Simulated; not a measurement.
## Zr3N4 (R-3m): the dielectric response by several routes

Aim: the electronic dielectric constant of Zr3N4 (R-3m) by perturbation theory, a sum over states and the RPA step of G0W0.

Program: an electronic-structure code. Level of theory: linear response on LDA, plane waves, PAW. Results are calculated unless marked as measured.

### Step 1. The structure

The structure is trigonal, space group R-3m (No. 166). Conventional cell: a = 3.435 Å, b = 3.435 Å, c = 25.352 Å, α = 90.00°, β = 90.00°, γ = 120.00°. Zr has 7 N at 2.05 to 2.60 Å nearest. Nearest to Zr lie 6 N at 2.29 Å. Nearest to N lie 6 Zr at 2.29 to 2.60 Å. N has 4 Zr at 2.05 to 2.28 Å nearest. Farther neighbours and most contacts between anions are not listed.

As a file:

```
Zr N
1.0
     1.71772    0.99173    8.45069
    -1.71772    0.99173    8.45069
     0.00000   -1.98345    8.45069
Zr N
3 4
Direct
  0.22195 0.22195 0.22195
  0.77805 0.77805 0.77805
  0.00000 0.00000 0.00000
  0.62178 0.62178 0.62178
  0.86794 0.86794 0.86794
  0.13206 0.13206 0.13206
  0.37822 0.37822 0.37822
```

The cell and positions are those that the Materials Project relaxed with its own functionals (PBE, PBE+U or r2SCAN), kept fixed.

### Step 2. Response to a homogeneous field

ε∞ sets how strongly the crystal screens. Perturbation theory gives it with local fields and without a sum over empty bands.

This step: dielectric response by perturbation theory, LDA, plane waves, PAW; PAW set soft_1.

Input file input.yaml:

```yaml
crystal:
  lattice:
    - [1.7177219876, 0.9917272519, 8.4506936434]
    - [-1.7177219876, 0.9917272519, 8.4506936434]
    - [0.0, -1.9834545038, 8.4506936434]
  atoms:
    - { symbol: Zr, position: [0.22195289, 0.22195289, 0.22195289] }
    - { symbol: Zr, position: [0.77804711, 0.77804711, 0.77804711] }
    - { symbol: Zr, position: [0.0, 0.0, 0.0] }
    - { symbol: "N", position: [0.62178125, 0.62178125, 0.62178125] }
    - { symbol: "N", position: [0.86793999, 0.86793999, 0.86793999] }
    - { symbol: "N", position: [0.13206001, 0.13206001, 0.13206001] }
    - { symbol: "N", position: [0.37821875, 0.37821875, 0.37821875] }
kpoints:
  mp_grid: { grid: [8, 8, 8] }
hamiltonian:
  xc: lda
  pseudopotentials: { kind: paw, paw: { folder: soft_1 }, xc_functional: pbe }
scf:
  occupations: { method: fixed }
dielectric: {}
```

Started as:

```bash
dft run input.yaml --threads 4 --pin off --max-ram 138240MiB --backend cuda --events-out ev --progress --plain --runs-dir out --devices 1 --max-vram 26GiB
```

Numbers of over 12 decimals in the logs are rounded to 6 here.

The log of the run:

```text
GPUs: using 1 of 1 available (devices: 1).
Engine: dft, x86_64-unknown-linux-gnu
Pseudopotentials: kind: paw
Pseudopotential: Zr, paw, valence charge 12, recommended cutoff 420 eV (normal), soft_1/Zr.paw
Pseudopotential: N, paw, valence charge 5, recommended cutoff 420 eV (normal), soft_1/N.paw
Functional definition: SPW92
  exchange = slater_x
  correlation = pw_c
device memory: the entry about to start is reckoned to put 8.2 GiB on a device that reports 59.7 GiB free (of which the cap on the GPU budget leaves the run 26.0 GiB)
GPU FFT provider: cuFFT
GPU libraries: cuBLAS 13.8.2, cuFFT 12.4.0, cuSOLVER 12.3.4
Crystal: 7 atoms, lattice volume = 86.375 Å³
Basis set: ecut = 420 eV, 1709 PW (Γ), exchange–correlation on 120×120×120 points (8 copies of the dense FFT grid, shifted against one another)
Bands: 35, of which v1, the nominal top of the filled ones, is band 28 counted from 1 (27 counted from 0)
Symmetry: 12 space group operations
k-points: 150 of 512 (irreducible under 2 space group operations, time reversal used)
Non-local potential: Zr, projectors of the file, l = 0: 3, l = 1: 2, l = 2: 2, l = 3: 1
Non-local potential: N, projectors of the file, l = 0: 2, l = 1: 2, l = 2: 1
PAW form: soft (Blöchl's): semilocal exchange-correlation on the pseudo side does not see the compensation charge
PAW frozen core: Zr, regenerated for the run's functional, and the local potential with it (the file was generated under x = pbe(κ = 0.804, μ = 0.219515), c = pbe(β = 0.066725))
PAW frozen core: N, regenerated for the run's functional, and the local potential with it (the file was generated under x = pbe(κ = 0.804, μ = 0.219515), c = pbe(β = 0.066725))
PAW one-centre angular grid: Zr, 590 points (default); XC on 64 Gauss nodes
PAW one-centre angular grid: N, 110 points (default); XC on 64 Gauss nodes
Initial density: superposition of atomic densities (chi_scale 0.1, normalization cell, long waves kept (reshape's long-wave potential 0.20 eV rms))
Initial wavefunctions: pseudopotential atomic-orbital guess
GPU buffer pool allocated for 216000 grid points (all kernels)
GPU transforms: local potential and band sums: pruned to the plane-wave sphere, on 60×60×60
Functional: x = slater, c = lda
SCF iter   1: F=—  HF=-13741.539464 eV  |F-HF|=—  |Δ(HF+E_count)|=         —  Δρ=8.40e-2  dr2=7.69e0  ethr=3.10e-3  ⟨swp⟩=4.2  Hψ=19256  notcnv=0  defer=553
preconditioner: auto → Resta (q_TF=auto, 2.538 Å⁻¹)  ε∞=3.9  [insulator: Δε(μ)=2.112 eV  Ē_g=16.678 eV  n_scr=30 (ndim 8)  ℏωp=28.3 eV  f_vac=0.000  ε∞_Penn≈3.9]
SCF iter   2: F=—  HF=-13739.864840 eV  |F-HF|=—  |Δ(HF+E_count)|=    1.67e0  Δρ=4.15e-2  dr2=9.37e-1  ethr=3.10e-3  ⟨swp⟩=2.7  Hψ=9791  notcnv=0  defer=586
SCF iter   3: F=—  HF=-13739.690099 eV  |F-HF|=—  |Δ(HF+E_count)|=   1.75e-1  Δρ=1.91e-2  dr2=2.39e-1  ethr=1.67e-3  ⟨swp⟩=2.6  Hψ=8754  notcnv=0  defer=639
SCF iter   4: F=—  HF=-13739.639117 eV  |F-HF|=—  |Δ(HF+E_count)|=   5.10e-2  Δρ=6.12e-3  dr2=3.21e-2  ethr=4.27e-4  ⟨swp⟩=2.0  Hψ=5266  notcnv=0  defer=750
SCF iter   5: F=—  HF=-13739.632660 eV  |F-HF|=—  |Δ(HF+E_count)|=   6.46e-3  Δρ=1.08e-3  dr2=1.16e-3  ethr=5.74e-5  ⟨swp⟩=2.1  Hψ=7070  notcnv=0  defer=750
SCF iter   6: F=—  HF=-13739.632577 eV  |F-HF|=—  |Δ(HF+E_count)|=   8.27e-5  Δρ=3.86e-4  dr2=1.64e-4  ethr=2.07e-6  ⟨swp⟩=2.6  Hψ=8852  notcnv=0  defer=750
SCF iter   7: F=—  HF=-13739.632588 eV  |F-HF|=—  |Δ(HF+E_count)|=   1.05e-5  Δρ=2.59e-4  dr2=7.20e-5  ethr=2.93e-7  ⟨swp⟩=2.0  Hψ=7347  notcnv=0  defer=429
SCF iter   8: F=—  HF=-13739.632556 eV  |F-HF|=—  |Δ(HF+E_count)|=   3.13e-5  Δρ=6.32e-5  dr2=4.24e-6  ethr=1.29e-7  ⟨swp⟩=2.0  Hψ=6383  notcnv=0  defer=303
SCF iter   9: F=—  HF=-13739.632559 eV  |F-HF|=—  |Δ(HF+E_count)|=   2.46e-6  Δρ=1.18e-5  dr2=1.35e-7  ethr=7.57e-9  ⟨swp⟩=2.0  Hψ=6674  notcnv=0  defer=303
SCF iter  10: F=—  HF=-13739.632559 eV  |F-HF|=—  |Δ(HF+E_count)|=   4.25e-9  Δρ=1.05e-6  dr2=9.04e-10  ethr=2.42e-10  ⟨swp⟩=2.0  Hψ=7308  notcnv=0  defer=303
SCF iter  11: F=-13739.632559 eV  HF=-13739.632559 eV  |F-HF|=2.00e-11  |Δ(HF+E_count)|=  8.73e-11  Δρ=2.03e-7  dr2=3.26e-11  ethr=1.00e-12  ⟨swp⟩=9.5  Hψ=19688  notcnv=0
SCF 1 converged in 11 iterations: F = -13739.632559 eV  dr2 = 3.26e-11
  greatest PAW one-centre occupation: 0.994 electrons in one spin orbital (limit 2), on the Zr atom at site 1 (counted from 0), in its partial waves of l = 0
the response reads at least the filled bands of the reference SCF and the lowest empty band at each k-point, and that SCF's band table does not vouch for those bands. The notice of the band table in this run's record says why
device memory: the entry about to start is reckoned to put 1.3 GiB on a device that reports 59.3 GiB free (of which the cap on the GPU budget leaves the run 25.9 GiB)
NSCF: frozen V_eff on 1 k-points
device memory: the entry about to start is reckoned to put 1.3 GiB on a device that reports 59.3 GiB free (of which the cap on the GPU budget leaves the run 25.9 GiB)
NSCF: frozen V_eff on 1 k-points
device memory: the entry about to start is reckoned to put 1.3 GiB on a device that reports 59.3 GiB free (of which the cap on the GPU budget leaves the run 25.9 GiB)
NSCF: frozen V_eff on 1 k-points
device memory: the entry about to start is reckoned to put 1.3 GiB on a device that reports 59.3 GiB free (of which the cap on the GPU budget leaves the run 25.9 GiB)
NSCF: frozen V_eff on 1 k-points
device memory: the entry about to start is reckoned to put 1.3 GiB on a device that reports 59.3 GiB free (of which the cap on the GPU budget leaves the run 25.9 GiB)
NSCF: frozen V_eff on 1 k-points
device memory: the entry about to start is reckoned to put 0.1 GiB (of the 0.2 GiB reckoned in all, the device holds 0.1 GiB already) on a device that reports 59.3 GiB free (of which the cap on the GPU budget leaves the run 25.9 GiB)
device memory: the entry about to start is reckoned to put 3.7 GiB (of the 3.8 GiB reckoned in all, the device holds 0.1 GiB already) on a device that reports 59.3 GiB free (of which the cap on the GPU budget leaves the run 25.8 GiB)
DFPT response loops at Γ: preconditioner auto → Resta (q_TF=auto, 2.538 Å⁻¹)  ε∞=7.6 (no band partly filled); β = 1.00, the filter's whole step (`scf.mixing.beta` (0.50) is not read by the response loops at its default; to damp them type it under 1.00, their step now; it binds the ground state too); Broyden in place of MSR1
── the response to a field inside a basis, on 10×10×10 k-points: an SCF that follows is theirs, and a resumed run solves both again ──
device memory: the entry about to start is reckoned to put 0.7 GiB on a device that reports 65.8 GiB free (of which the cap on the GPU budget leaves the run 25.9 GiB)
GPU FFT provider: cuFFT
GPU libraries: cuBLAS 13.8.2, cuFFT 12.4.0, cuSOLVER 12.3.4
Bands: 29, of which v1, the nominal top of the filled ones, is band 28 counted from 1 (27 counted from 0)
k-points: 110 of 1000
Initial density: handed on by an earlier stage of this run
Initial wavefunctions: pseudopotential atomic-orbital guess (no wavefunctions were taken with the density)
GPU buffer pool allocated for 216000 grid points (all kernels)
GPU transforms: band sums: pruned to the plane-wave sphere, on 60×60×60
Eigensolver: Dense (110 Hₖ)
SCF iter   1: F=—  HF=-13739.612309 eV  |F-HF|=—  |Δ(HF+E_count)|=         —  Δρ=2.03e-4  dr2=7.22e-6  ethr=1.00e-1
preconditioner: auto → Resta (q_TF=auto, 2.538 Å⁻¹)  ε∞=4.6  [insulator: Δε(μ)=1.048 eV  Ē_g=14.826 eV  n_scr=30 (ndim 8)  ℏωp=28.3 eV  f_vac=0.000  ε∞_Penn≈4.6]
SCF iter   2: F=—  HF=-13739.612309 eV  |F-HF|=—  |Δ(HF+E_count)|=   2.04e-7  Δρ=9.92e-5  dr2=2.35e-6  ethr=1.29e-8
SCF iter   3: F=—  HF=-13739.612309 eV  |F-HF|=—  |Δ(HF+E_count)|=   1.26e-7  Δρ=3.69e-5  dr2=5.02e-7  ethr=4.20e-9
SCF iter   4: F=-13739.612309 eV  HF=-13739.612309 eV  |F-HF|=2.13e-9  |Δ(HF+E_count)|=   7.01e-8  Δρ=3.66e-6  dr2=8.76e-9  ethr=8.97e-10
SCF 1 converged in 4 iterations: F = -13739.612309 eV  dr2 = 8.76e-9
  greatest PAW one-centre occupation: 0.994 electrons in one spin orbital (limit 2), on the Zr atom at site 0 (counted from 0), in its partial waves of l = 0
device memory: the entry about to start is reckoned to put 0.1 GiB (of the 0.3 GiB reckoned in all, the device holds 0.2 GiB already) on a device that reports 63.3 GiB free (of which the cap on the GPU budget leaves the run 25.7 GiB)
device memory: the entry about to start is reckoned to put 6.1 GiB on a device that reports 60.9 GiB free (of which the cap on the GPU budget leaves the run 25.4 GiB)
DFPT response loops at Γ: mixed as the last ones told, above
SCF converged after 11 iterations
Free energy (F): -13739.632559 eV
Harris-Foulkes:  -13739.632559 eV  (|F-HF|=2.00e-11)
Internal energy: -13739.632559 eV  (E = F + TS)
E sigma→0 (E₀):  -13739.632559 eV
Fermi energy:    13.958577 eV
--- Per-component energies (eV) ---
  E_band       = -177.329006
  E_kinetic    = 1461.905100
  E_local      = -2231.289599  (includes V_loc(G=0)·N_el)
  E_nonlocal   = 375.778285
  E_hartree    = 720.458080
  E_xc         = -699.170979
  E_vxc        = -851.231574  (∫ρ·V_xc dr)
  E_paw        = -9049.062291  (= ΣΔE_a)
  E_vpaw       = -373.410757  (= ΣTr[D̂ρ^β])
  E_aug_tail   = 0.003404  (compensation charges beyond the density's cutoff)
  E_ewald      = -4319.685935
  E_core_change = 1.431377  (= ΣΔE_core)
  E_smearing   = -0.000000  (= −TS)
  E_closure    = -0.000000  (closes the sum)
  Σ components = -13739.632559   (vs F -13739.632559, Δ=0.00e0)
--- Band table (eV; the first three rows and the last of 150) ---
  k-point 0: bands = [... 24 lower, 11.3016, 12.8157, 12.8157, 13.9586, 15.0587, 15.0587, 15.6979, 16.9021, ... 3 higher]
  k-point 1: bands = [... 24 lower, 11.8995, 12.0297, 12.4678, 13.5341, 15.2989, 15.6158, 15.9934, 16.5922, ... 3 higher]
  k-point 2: bands = [... 24 lower, 11.2617, 12.0973, 12.4555, 12.8974, 15.1484, 16.1997, 16.6653, 16.8030, ... 3 higher]
  k-point 149: bands = [... 24 lower, 12.3795, 12.8814, 12.8814, 13.2462, 15.3031, 15.3031, 15.9316, 16.2917, ... 3 higher]
--- Dielectric response (ions clamped): 3 representative field directions + reference, inside a basis on a mesh of 1000 k-points (Σ response iterations 18) ---
  ε∞ (high-frequency dielectric tensor):
       11.720463     0.000000    -0.000000
        0.000000    11.720463    -0.000000
       -0.000000    -0.000000     9.767751
  Born effective charges Z* (e; rows j = field, columns β = displacement):
    site 0:
         5.49789    0.00000   -0.00000
         0.00000    5.49789   -0.00000
        -0.00000   -0.00000    4.15975
    site 1:
         5.49789    0.00000   -0.00000
         0.00000    5.49789   -0.00000
        -0.00000   -0.00000    4.15975
    site 2:
         6.55577    0.00000   -0.00000
         0.00000    6.55577   -0.00000
        -0.00000   -0.00000    4.92729
    site 3:
        -4.40377   -0.00000    0.00000
        -0.00000   -4.40377    0.00000
        -0.00000   -0.00000   -3.54628
    site 4:
        -4.37201    0.00000    0.00000
         0.00000   -4.37201    0.00000
         0.00000    0.00000   -3.07711
    site 5:
        -4.37201    0.00000    0.00000
         0.00000   -4.37201    0.00000
         0.00000    0.00000   -3.07711
    site 6:
        -4.40377   -0.00000    0.00000
        -0.00000   -4.40377    0.00000
        -0.00000   -0.00000   -3.54628
  Z* charge neutrality: 4.097e-3 e pre-enforcement
  solved inside a basis spanned on kpoints, on 10×10×10 k-points, its susceptibility summed on 12×12×12: ε∞ is read to err by 4.8e-2, Z* by 3.5e-2 e (field_mesh: kpoints solves on kpoints); Z* is corrected for what the basis lacks
```

Run time: 68 s. Hardware: 1 × NVIDIA H100 80GB HBM3 (shared by 3 runs) with 4 threads of AMD EPYC 7R13 (Zen 3), shared host; peak memory 2.8 GiB; 2.7 min of CPU time.

The column dr2 measures how far the density is from self-consistency, as an energy; F and HF (Harris–Foulkes) agree once it is small.

This step gave:

* stated error of ε∞: 0.048

One over ε∞ averages 0.09, well under the quarter of exact exchange in PBE0, which by this rule of thumb may open the gap too far.

High-frequency dielectric tensor:

```
11.72  0.00  0.00
 0.00 11.72  0.00
 0.00  0.00  9.77
```

Born effective charge (e), principal values of the symmetric part by kind of site:

| atom | atoms with these values | low | middle | high | mean |
| --- | --- | --- | --- | --- | --- |
| Zr1 | 2 | 4.16 | 5.50 | 5.50 | 5.05 |
| Zr3 | 1 | 4.93 | 6.56 | 6.56 | 6.01 |
| N4 | 2 | -4.40 | -4.40 | -3.55 | -4.12 |
| N5 | 2 | -4.37 | -4.37 | -3.08 | -3.94 |

In full for N4:

```
-4.40  0.00  0.00
 0.00 -4.40  0.00
 0.00  0.00 -3.55
```

### Step 3. Independent-particle spectrum

The independent-particle spectrum shows where the oscillator strength lies, before excitons and local fields.

This step: independent-particle optics on LDA, plane waves, PAW; PAW set soft_1.

Edit input.yaml of step 2 so:

```diff
@@ -20,2 +20,4 @@
   occupations: { method: fixed }
-dielectric: {}
+  n_extra_bands: 59
+output:
+  optics: { e_range: [0, 25], de: 0.1, sigma: 0.2 }
```

The log of the run:

```text
basis.fft_grid_basis auto: the FFT boxes are laid along the combinations [[1, 0, -1], [0, 1, -1], [0, 0, 1]] of the cell's own vectors, 3.435, 3.435 and 8.680 Å long. The dense box has 24×24×60 points. Along the cell's own vectors, as sized, it would have 60×60×60, 6.25 times as many. Of the 12 symmetry operations that the crystal satisfies within crystal.symmetry.tolerance (time reversal apart; of a slab, those that [...]
[...]
GPUs: using 1 of 1 available (devices: 1).
[...]
GPU FFT provider: cuFFT
GPU libraries: cuBLAS 13.8.2, cuFFT 12.4.0, cuSOLVER 12.3.4
Crystal: 7 atoms, lattice volume = 86.375 Å³
Basis set: ecut = 420 eV, 1709 PW (Γ), FFT grids on a1−a3, a2−a3, a3
Bands: 87, of which v1, the nominal top of the filled ones, is band 28 counted from 1 (27 counted from 0)
Symmetry: 12 space group operations
[...]
k-points: 65 of 512
[...]
GPU buffer pool allocated for 34560 grid points (all kernels)
[...]
SCF iter   1: F=—  HF=-13741.539893 eV  |F-HF|=—  |Δ(HF+E_count)|=         —  Δρ=8.40e-2  dr2=7.69e0  ethr=3.10e-3  ⟨swp⟩=4.0  Hψ=19046  notcnv=0  defer=3508
[...]
SCF iter  12: F=-13739.632556 eV  HF=-13739.632556 eV  |F-HF|=3.64e-12  |Δ(HF+E_count)|=  7.28e-12  Δρ=4.60e-8  dr2=2.69e-12  ethr=1.00e-12  ⟨swp⟩=12.1  Hψ=38085  notcnv=0
SCF 1 converged in 12 iterations: F = -13739.632556 eV  dr2 = 2.69e-12
[...]
Optics k sum: 0 of 65 k-points
Optics k sum: 4 of 65 k-points
[...]
Optics k sum: 65 of 65 k-points
[...]
SCF converged after 12 iterations
Free energy (F): -13739.632556 eV
[...]
Internal energy: -13739.632556 eV  (E = F + TS)
E sigma→0 (E₀):  -13739.632556 eV
Fermi energy:    13.958578 eV
[...]
--- Band table (eV; the first three rows and the last of 65) ---
  k-point 0: bands = [... 24 lower, 11.3016, 12.8157, 12.8157, 13.9586, 15.0587, 15.0587, 15.6979, 16.9021, ... 55 higher]
  k-point 1: bands = [... 24 lower, 11.8995, 12.0297, 12.4678, 13.5341, 15.2989, 15.6158, 15.9934, 16.5922, ... 55 higher]
  k-point 2: bands = [... 24 lower, 11.2617, 12.0973, 12.4555, 12.8974, 15.1484, 16.1997, 16.6653, 16.8030, ... 55 higher]
  k-point 64: bands = [... 24 lower, 12.3795, 12.8814, 12.8814, 13.2462, 15.3031, 15.3031, 15.9316, 16.2917, ... 55 higher]
```

It took 34 s on 1 × NVIDIA H100 80GB HBM3 (shared by 3 runs) with 4 threads; peak memory 2.3 GiB; 1.9 min of CPU time.

This step gave:

* ε∞ without local fields (xx, yy, zz): 12.17, 12.17, 10.16
* electrons in the f-sum (xx, yy, zz): 45.50, 45.50, 45.37
* bands in the explicit sum (the static value is completed to all bands): 87

The sum gives ε∞ = 12.17 and 10.16 without local fields.

The ε₂ has structure finer than the step of the table below, so its rows give means over 1 eV, whole bins alone (the curve runs from 0 to 25 eV). Peaks (eV: height): xx=yy 4.1: 15.6; zz 2.8: 9.78, 4.0: 10.1, 5.8: 11.5, 15.6: 2.46.

Independent particles, no local fields, Gaussian width 0.2 eV. ε₂ against photon energy; means over each step:

| photon energy (eV) | xx=yy | zz |
| --- | --- | --- |
| 1 | 0.292 | 0.0312 |
| 2 | 2.61 | 2.27 |
| 3 | 10.4 | 7.96 |
| 4 | 13.9 | 9.22 |
| 5 | 11.0 | 9.06 |
| 6 | 10.3 | 10.9 |
| 7 | 10.9 | 9.25 |
| 8 | 9.42 | 7.17 |
| 9 | 5.45 | 4.81 |
| 10 | 2.79 | 2.93 |
| 11 | 2.23 | 1.35 |
| 12 | 1.44 | 1.18 |
| 13 | 1.36 | 1.21 |
| 14 | 1.34 | 1.04 |
| 15 | 1.65 | 1.70 |
| 16 | 1.67 | 2.35 |
| 17 | 1.15 | 2.16 |
| 18 | 0.973 | 1.43 |
| 19 | 1.08 | 1.35 |
| 20 | 1.07 | 1.09 |
| 21 | 0.801 | 0.803 |
| 22 | 0.687 | 0.714 |
| 23 | 0.576 | 0.712 |
| 24 | 0.559 | 0.598 |

The loss function has structure finer than the step of the table below, so its rows give means over 1 eV, whole bins alone (the curve runs from 0 to 25 eV). Peaks (eV: height): xx=yy 13.8: 0.831, 17.6: 1.04, 22.1: 1.38; zz 11.9: 0.868, 13.5: 0.929, 21.5: 1.22.

Independent particles, no local fields, Gaussian width 0.2 eV. The loss function by photon energy; means over each step:

| photon energy (eV) | xx=yy | zz |
| --- | --- | --- |
| 1 | 0.00152 | 2.3e-4 |
| 2 | 0.00899 | 0.00927 |
| 3 | 0.0298 | 0.0453 |
| 4 | 0.0521 | 0.0584 |
| 5 | 0.0804 | 0.0740 |
| 6 | 0.0902 | 0.0834 |
| 7 | 0.0897 | 0.108 |
| 8 | 0.0951 | 0.124 |
| 9 | 0.109 | 0.176 |
| 10 | 0.178 | 0.184 |
| 11 | 0.266 | 0.417 |
| 12 | 0.409 | 0.798 |
| 13 | 0.656 | 0.819 |
| 14 | 0.739 | 0.627 |
| 15 | 0.605 | 0.357 |
| 16 | 0.586 | 0.392 |
| 17 | 0.845 | 0.462 |
| 18 | 1.01 | 0.700 |
| 19 | 0.869 | 0.731 |
| 20 | 0.931 | 0.939 |
| 21 | 1.20 | 1.17 |
| 22 | 1.30 | 1.07 |
| 23 | 1.16 | 0.963 |
| 24 | 0.956 | 0.981 |

(Part 1 of 2 ends here.)

[Paths, hosts, dates, memory and timing lines, banners, echoed tables and standing remarks are left out of the program output.]

[Logs are printed without paths, hosts, clocks, repeated set-up lines and the standing remarks that a program may print on its own settings, such as how far it seeks lower states.]

[Runs of the session that timed out or met a known fault of the program may be left out.]

[Cells called generated may have been cut or substituted from an entry of the Crystallography Open Database or the Materials Project.]

[Hosts, paths, dates, database ids (printed as entryN), source tags and the programs' standing remarks are cut or masked in the printed files.]
